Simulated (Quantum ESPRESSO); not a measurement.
# BaMg2P2 (P-3m1): cell and dielectric tensors by ph.x

Aim: the relaxed cell of BaMg2P2 (P-3m1) and its electronic and static dielectric tensors, which screen a charged defect from its periodic copies.

Method: Quantum ESPRESSO plane-wave DFT, PBEsol, GBRV 1.5 PBEsol potentials, in Quantum ESPRESSO 7.5.

## Step 1: The starting structure

It takes space group P-3m1 (No. 164, trigonal). The conventional cell has a = 4.374 Å, b = 4.374 Å, c = 7.627 Å, α = 90.00°, β = 90.00°, γ = 120.00°. Ba has 6 P at 3.30 Å nearest. Nearest to Mg lie 4 P at 2.62 to 2.64 Å. P has 4 Mg at 2.62 to 2.64 Å and 3 Ba at 3.30 Å nearest. Farther neighbours are not listed.

## Step 2: Relaxing cell and atoms

Linear response needs a structure at rest, so cell and atoms are relaxed first, and a last SCF run takes the basis of the final cell.

Input file pw.in:

```
&CONTROL
  calculation = 'vc-relax'
  prefix = 'pwscf'
  outdir = './tmp'
  pseudo_dir = './pseudo'
  tprnfor = .true.
  tstress = .true.
  disk_io = 'low'
  nstep = 70
  forc_conv_thr = 0.00019
  etot_conv_thr = 0.0001
/
&SYSTEM
  ibrav = 0
  A = 4.374277
  nat = 5
  ntyp = 3
  ecutwfc = 40
  ecutrho = 324
  nbnd = 24
  occupations = 'fixed'
/
&ELECTRONS
  conv_thr = 5d-09
  electron_maxstep = 100
  mixing_beta = 0.5
/
&IONS
  ion_dynamics = 'bfgs'
/
&CELL
  press_conv_thr = 0.3
/
ATOMIC_SPECIES
Ba   137.3270 ba_pbesol_v1.uspp.F.UPF
Mg    24.3050 mg_pbesol_v1.4.uspp.F.UPF
P     30.9738 p_pbesol_v1.5.uspp.F.UPF
CELL_PARAMETERS alat
   1.0000000000    0.0000000000    0.0000000000
  -0.5000000000    0.8660254026    0.0000000000
   0.0000000000    0.0000000000    1.7435305309
ATOMIC_POSITIONS alat
Ba     0.0000000000    0.0000000000    0.0000000000
Mg     0.5000000050    0.2886751313    0.6592938751
Mg    -0.0000000050    0.5773502713    1.0842366558
P      0.5000000050    0.2886751313    1.2575188324
P     -0.0000000050    0.5773502713    0.4860116985
K_POINTS automatic
7 7 4 0 0 0
```

The run is started by

```
> OMP_NUM_THREADS=1 mpirun -n 4 pw.x -nk 4 -in pw.in > pw.out
```

The log of the run:

```text
[shortened: banners, details of potentials and solvers, and blank lines are left out]
     Message from routine setup:
     using ibrav=0 with symmetry is DISCOURAGED, use correct ibrav instead
     K-points division:     npool     =       4
     G-vector sticks info
     bravais-lattice index     =            0
     lattice parameter (alat)  =       8.2662  a.u.
     unit-cell volume          =     852.8558 (a.u.)^3
     number of atoms/cell      =            5
     number of atomic types    =            3
     number of electrons       =        40.00
     number of Kohn-Sham states=           24
     kinetic-energy cutoff     =      40.0000  Ry
     charge density cutoff     =     324.0000  Ry
     scf convergence threshold =      5.0E-09
     mixing beta               =       0.5000
     number of iterations used =            8  plain     mixing
     energy convergence thresh.=      1.0E-04
     force convergence thresh. =      1.9E-04
     press convergence thresh. =      3.0E-01
     Exchange-correlation= SLA  PW   PSX  PSC
                           (   1   4  10   8   0   0   0)
     nstep                     =           70
     crystal axes: (cart. coord. in units of alat)
               a(1) = (   1.000000   0.000000   0.000000 )
               a(2) = (  -0.500000   0.866025   0.000000 )
               a(3) = (   0.000000   0.000000   1.743531 )
     PseudoPot. # 1 for Ba read from file:
     ba_pbesol_v1.uspp.F.UPF
     Pseudo is Ultrasoft + core correction, Zval = 10.0
[...]
PseudoPot. # 2 for Mg read from file:
     mg_pbesol_v1.4.uspp.F.UPF
     Pseudo is Ultrasoft, Zval = 10.0
[...]
PseudoPot. # 3 for P  read from file:
     p_pbesol_v1.5.uspp.F.UPF
     Pseudo is Ultrasoft + core correction, Zval =  5.0
[...]
atomic species   valence    mass     pseudopotential
     Ba               10.00   137.32700     Ba( 1.00)
     Mg               10.00    24.30500     Mg( 1.00)
     P                 5.00    30.97380     P ( 1.00)
     12 Sym. Ops., with inversion, found
     site n.     atom                  positions (alat units)
         1        Ba     tau(   1) = (   0.0000000   0.0000000   0.0000000  )
         2        Mg     tau(   2) = (   0.5000000   0.2886751   0.6592939  )
[...]
number of k points=    28
                       cart. coord. in units 2pi/alat
        k(    1) = (   0.0000000   0.0000000   0.0000000), wk =   0.0102041
        k(    2) = (   0.0000000   0.0000000   0.1433872), wk =   0.0204082
[...]
Dense  grid:    83957 G-vectors     FFT dimensions: (  48,  48,  90)
     Smooth grid:    29171 G-vectors     FFT dimensions: (  36,  36,  60)
     starting charge      39.3854, renormalised to      40.0000
     Self-consistent Calculation
     iteration #  1     ecut=    40.00 Ry     beta= 0.50
     total energy              =    -351.59415608 Ry
     estimated scf accuracy    <       0.44808497 Ry
     iteration #  2     ecut=    40.00 Ry     beta= 0.50
[...]
c_bands:  1 eigenvalues not converged
[...]
[... 69 further cycles ...]
[...]
total energy              =    -351.71302934 Ry
     estimated scf accuracy    <          5.2E-11 Ry
     iteration # 13     ecut=    40.00 Ry     beta= 0.50
     End of self-consistent calculation
          k = 0.0000 0.0000 0.0000 (  3479 PWs)   bands (ev):
   -68.2812 -68.2792 -35.2566 -35.2471 -35.2450 -35.2450 -35.2363 -35.2363
   -20.5266  -6.1276  -5.5817  -5.5817  -3.3178  -1.9608   2.9673   5.4328
[...]
k =-0.0000-0.0000 0.1456 (  3551 PWs)   bands (ev):
   -68.2812 -68.2792 -35.2566 -35.2471 -35.2450 -35.2450 -35.2363 -35.2363
   -20.5266  -6.1446  -5.5817  -5.5817  -3.1376  -2.1881   3.2973   5.4952
[...]
[... the bands of further k-points are left out ...]
     highest occupied, lowest unoccupied level (ev):     6.2752    7.4189
!    total energy              =    -351.71302934 Ry
     estimated scf accuracy    <          8.7E-12 Ry
     The total energy is the sum of the following terms:
     one-electron contribution =    -229.87098665 Ry
     hartree contribution      =     120.07401999 Ry
     xc contribution           =     -72.74040302 Ry
     ewald contribution        =    -169.17565966 Ry
     convergence has been achieved in  13 iterations
     Forces acting on atoms (cartesian axes, Ry/au):
     atom    1 type  1   force =     0.00000000   -0.00000000    0.00000000
     atom    2 type  2   force =     0.00000000   -0.00000000   -0.00009179
[...]
Total force =     0.000207     Total SCF correction =     0.000013
          total   stress  (Ry/bohr**3)                   (kbar)     P=       -0.15
  -0.00000073   0.00000000   0.00000000           -0.11        0.00        0.00
  -0.00000000  -0.00000073   0.00000000           -0.00       -0.11        0.00
[...]
JOB DONE.
```

Elapsed: 4.7 min, on 4 MPI ranks of Intel Xeon Platinum 8259CL at 2.50GHz (Skylake/Cascade Lake), shared host; peak memory 0.95 GiB; 19 min of CPU time.

The volume goes from 126.38 to 122.76 Å³, a change of -2.9 %.

## Step 3: Response to a field and to displacements

After an SCF run on the relaxed cell, ph.x solves the response to a uniform field (electronic tensor, Born charges) and to each displacement at the zone centre; dynmat.x imposes the sum rule and adds the polar modes' share, which gives the static tensor.

Input file pw.in:

```
&CONTROL
  calculation = 'scf'
  prefix = 'pwscf'
  outdir = './tmp'
  pseudo_dir = './pseudo'
  tprnfor = .true.
  disk_io = 'low'
/
&SYSTEM
  ibrav = 0
  A = 4.34394412
  nat = 5
  ntyp = 3
  ecutwfc = 40
  ecutrho = 324
  nbnd = 24
  occupations = 'fixed'
/
&ELECTRONS
  conv_thr = 5d-09
  electron_maxstep = 100
  mixing_beta = 0.5
/
ATOMIC_SPECIES
Ba   137.3270 ba_pbesol_v1.uspp.F.UPF
Mg    24.3050 mg_pbesol_v1.4.uspp.F.UPF
P     30.9738 p_pbesol_v1.5.uspp.F.UPF
CELL_PARAMETERS alat
   1.0000000002    0.0000000000    0.0000000000
  -0.5000000001    0.8660254028    0.0000000000
   0.0000000000    0.0000000000    1.7293734633
ATOMIC_POSITIONS alat
Ba     0.0000000000    0.0000000000    0.0000000000
Mg     0.5000000051    0.2886751314    0.6504661883
Mg    -0.0000000050    0.5773502714    1.0789072750
P      0.5000000051    0.2886751314    1.2554811491
P     -0.0000000050    0.5773502714    0.4738923142
K_POINTS automatic
6 6 4 0 0 0
```

Input file ph.in:

```
dielectric tensors
&INPUTPH
  prefix = 'pwscf'
  outdir = './tmp'
  tr2_ph = 1d-15
  epsil = .true.
  trans = .true.
  fildyn = 'dyn'
  alpha_mix(1) = 0.5
/
0.0 0.0 0.0
```

Input file dynmat.in:

```
&INPUT
  fildyn = 'dyn'
  asr = 'crystal'
  lperm = .true.
/
```

The run is started by

```
> OMP_NUM_THREADS=1 mpirun -n 4 pw.x -nk 4 -in pw.in > pw.out
> OMP_NUM_THREADS=1 mpirun -n 4 ph.x -nk 4 -in ph.in > ph.out
> OMP_NUM_THREADS=1 dynmat.x -in dynmat.in > dynmat.out
```

The log of the run:

```text
[shortened: banners, details of potentials and solvers, and blank lines are left out]
[banner, memory and clock lines left out]
     ./tmp/pwscf.save/
     IMPORTANT: XC functional enforced from input :
     Exchange-correlation= PBESOL
                           (   1   4  10   8   0   0   0)
     Any further DFT definition will be discarded
     Please, verify this is what you really want
     G-vector sticks info
     Number and degeneracy of irreps per q-point
       N         xq(1)         xq(2)         xq(3)   N irreps
       1   0.000000000   0.000000000   0.000000000      10
        1   1   2   2   1   1   1   2   2   2
     Calculation of q =    0.0000000   0.0000000   0.0000000
     dielectric tensors
     bravais-lattice index     =            0
     lattice parameter (alat)  =       8.2089  a.u.
     unit-cell volume          =     828.4546 (a.u.)^3
     number of atoms/cell      =            5
     number of atomic types    =            3
     kinetic-energy cut-off    =      40.0000  Ry
     charge density cut-off    =     324.0000  Ry
     convergence threshold     =      1.0E-15
     beta                      =       0.5000
     number of iterations used =            4
     Exchange-correlation= PBESOL
                           (   1   4  10   8   0   0   0)
     crystal axes: (cart. coord. in units of alat)
               a(1) = (  1.0000  0.0000  0.0000 )
               a(2) = ( -0.5000  0.8660  0.0000 )
               a(3) = (  0.0000  0.0000  1.7294 )
     Atoms inside the unit cell:
     site n.  atom      mass           positions (alat units)
        1  Ba    137.3270   tau(    1) = (    0.00000    0.00000    0.00000  )
        2  Mg     24.3050   tau(    2) = (    0.50000    0.28868    0.65047  )
        3  Mg     24.3050   tau(    3) = (   -0.00000    0.57735    1.07891  )
        4  P      30.9738   tau(    4) = (    0.50000    0.28868    1.25548  )
        5  P      30.9738   tau(    5) = (   -0.00000    0.57735    0.47389  )
     Computing dynamical matrix for
                    q = (   0.0000000   0.0000000   0.0000000 )
     13 Sym.Ops. (with q -> -q+G )
     G cutoff =  553.0335  (  81591 G-vectors)     FFT grid: ( 48, 48, 81)
     G cutoff =  273.1030  (  28233 G-vectors)  smooth grid: ( 36, 36, 60)
     number of k points=    24
                       cart. coord. in units 2pi/alat
        k(    1) = (   0.0000000   0.0000000   0.0000000), wk =   0.0138889
[... left out ...]
     PseudoPot. # 1 for Ba read from file:
     ba_pbesol_v1.uspp.F.UPF
     Pseudo is Ultrasoft + core correction, Zval = 10.0
[...]
PseudoPot. # 2 for Mg read from file:
     mg_pbesol_v1.4.uspp.F.UPF
     Pseudo is Ultrasoft, Zval = 10.0
[...]
PseudoPot. # 3 for P  read from file:
     p_pbesol_v1.5.uspp.F.UPF
     Pseudo is Ultrasoft + core correction, Zval =  5.0
[...]
Mode symmetry, D_3d (-3m)  point group:
     Electric field:
     Dielectric constant
     Born effective charges as d Force / d E
     Atomic displacements:
     There are   10 irreducible representations
     Representation     1      1 modes -  To be done
     Representation     2      1 modes -  To be done
[... left out ...]
      Ez  (        0.00000       -0.00000       -3.31059 )
           atom    5  P     Mean Z*:       -3.22078
      Ex  (       -3.17587       -0.00000        0.00000 )
      Ey  (       -0.00000       -3.17587        0.00000 )
      Ez  (        0.00000        0.00000       -3.31059 )
          Effective charges Sum: Mean:       -0.15351
             -0.22259       -0.00000        0.00000
[... left out ...]
          Effective charges (d Force / dE) in cartesian axis with asr applied:
           atom    1  Ba    Mean Z*:        2.84832
      E*x (        2.65009        0.00000       -0.00000 )
      E*y (        0.00000        2.65009        0.00000 )
      E*z (        0.00000        0.00000        3.24478 )
           atom    2  Mg    Mean Z*:        1.76591
      E*x (        1.80631       -0.00000        0.00000 )
      E*y (       -0.00000        1.80631       -0.00000 )
      E*z (        0.00000       -0.00000        1.68513 )
           atom    3  Mg    Mean Z*:        1.76591
      E*x (        1.80631       -0.00000        0.00000 )
      E*y (       -0.00000        1.80631       -0.00000 )
      E*z (        0.00000       -0.00000        1.68513 )
           atom    4  P     Mean Z*:       -3.19008
      E*x (       -3.13135        0.00000        0.00000 )
      E*y (        0.00000       -3.13135        0.00000 )
      E*z (        0.00000       -0.00000       -3.30752 )
           atom    5  P     Mean Z*:       -3.19008
      E*x (       -3.13135       -0.00000        0.00000 )
      E*y (       -0.00000       -3.13135        0.00000 )
      E*z (        0.00000       -0.00000       -3.30752 )
     Representation #   1 mode #   1
     Self-consistent Calculation
[... left out ...]
     Self-consistent Calculation
[... left out ...]
     Self-consistent Calculation
[... left out ...]
          Dielectric constant in cartesian axis
          (       9.269401364      -0.000000000       0.000000000 )
          (       0.000000000       9.269401386       0.000000000 )
          (       0.000000000       0.000000000       8.843632811 )
[... left out ...]
     freq (    1) =       0.515053 [THz] =      17.180313 [cm-1]
     freq (    2) =       0.537999 [THz] =      17.945721 [cm-1]
     freq (    3) =       0.537999 [THz] =      17.945721 [cm-1]
     freq (    4) =       3.237868 [THz] =     108.003664 [cm-1]
     freq (    5) =       3.237868 [THz] =     108.003664 [cm-1]
     freq (    6) =       4.518401 [THz] =     150.717630 [cm-1]
     freq (    7) =       4.518401 [THz] =     150.717630 [cm-1]
     freq (    8) =       4.559103 [THz] =     152.075297 [cm-1]
     freq (    9) =       7.648352 [THz] =     255.121550 [cm-1]
     freq (   10) =       8.193035 [THz] =     273.290238 [cm-1]
     freq (   11) =       8.539574 [THz] =     284.849539 [cm-1]
     freq (   12) =       8.539574 [THz] =     284.849539 [cm-1]
     freq (   13) =       8.830127 [THz] =     294.541324 [cm-1]
     freq (   14) =       8.830127 [THz] =     294.541324 [cm-1]
     freq (   15) =       9.065084 [THz] =     302.378666 [cm-1]
[... left out ...]
     freq (   1-   1) =         17.2  [cm-1]   --> A_2u L_2'       I
     freq (   2-   3) =         17.9  [cm-1]   --> E_u  L_3'       I
     freq (   4-   5) =        108.0  [cm-1]   --> E_u  L_3'       I
     freq (   6-   7) =        150.7  [cm-1]   --> E_g  L_3        R
     freq (   8-   8) =        152.1  [cm-1]   --> A_2u L_2'       I
     freq (   9-   9) =        255.1  [cm-1]   --> A_1g L_1        R
     freq (  10-  10) =        273.3  [cm-1]   --> A_1g L_1        R
     freq (  11-  12) =        284.8  [cm-1]   --> E_u  L_3'       I
     freq (  13-  14) =        294.5  [cm-1]   --> E_g  L_3        R
     freq (  15-  15) =        302.4  [cm-1]   --> A_2u L_2'       I
```

Run time: 24 min. Hardware: 4 MPI ranks; peak memory 0.71 GiB; 1.6 h of CPU time.

dynmat.x ends with

```
# mode   [cm-1]    [THz]      IR
    1     -0.00   -0.0000    0.0000
    2     -0.00   -0.0000    0.0000
    3      0.00    0.0000    0.0000
    4    105.62    3.1663    1.9019
    5    105.62    3.1663    1.9019
    6    150.72    4.5184    0.0000
    7    150.72    4.5184    0.0000
    8    151.34    4.5372    8.2434
    9    255.12    7.6484    0.0000
   10    273.29    8.1930    0.0000
   11    284.73    8.5360   20.0795
   12    284.73    8.5360   20.0795
   13    294.54    8.8301    0.0000
   14    294.54    8.8301    0.0000
   15    301.88    9.0500   15.2134

Electronic dielectric permittivity tensor (relative, adimensional)
         9.269401    0.000000    0.000000
        -0.000000    9.269401    0.000000
         0.000000    0.000000    8.843633

 ... with zone-center polar mode contributions
        16.534467   -0.000000   -0.000000
        -0.000000   16.534467    0.000000
        -0.000000    0.000000   17.996580
```

Electronic dielectric tensor:

```
9.27 0.00 0.00
0.00 9.27 0.00
0.00 0.00 8.84
```

Static dielectric tensor:

```
16.53  0.00  0.00
 0.00 16.53  0.00
 0.00  0.00 18.00
```

Optical modes at the zone centre without the long-range field (cm⁻¹): 106, 106, 151, 151, 151, 255, 273, 285, 285, 295, 295, 302.

## Step 4: Outcome

| Property | Result |
| --- | --- |
| electronic dielectric constant, mean | 9.13 |
| static dielectric constant, mean | 17.02 |
| lowest optical mode | 106 cm⁻¹ |
| highest optical mode without the long-range field | 302 cm⁻¹ |

In words: The electrons alone screen by 9.13 on average and the ions raise this to 17.02, so the ions give 46 % of the static constant. The static tensor is anisotropic, from 16.53 to 18.00. All optical modes are real, so the cell is stable against zone-centre distortions; other wavevectors weren't tested. A semilocal functional tends to give too large an electronic constant, the mesh wasn't converged for it, and all is harmonic and at 0 K.

[Logs are printed without paths, hosts, clocks, repeated set-up lines and the standing remarks that a program may print on its own settings, such as how far it seeks lower states.]

[Hosts, paths, dates, database ids (printed as entryN), source tags and the programs' standing remarks are cut or masked in the printed files.]
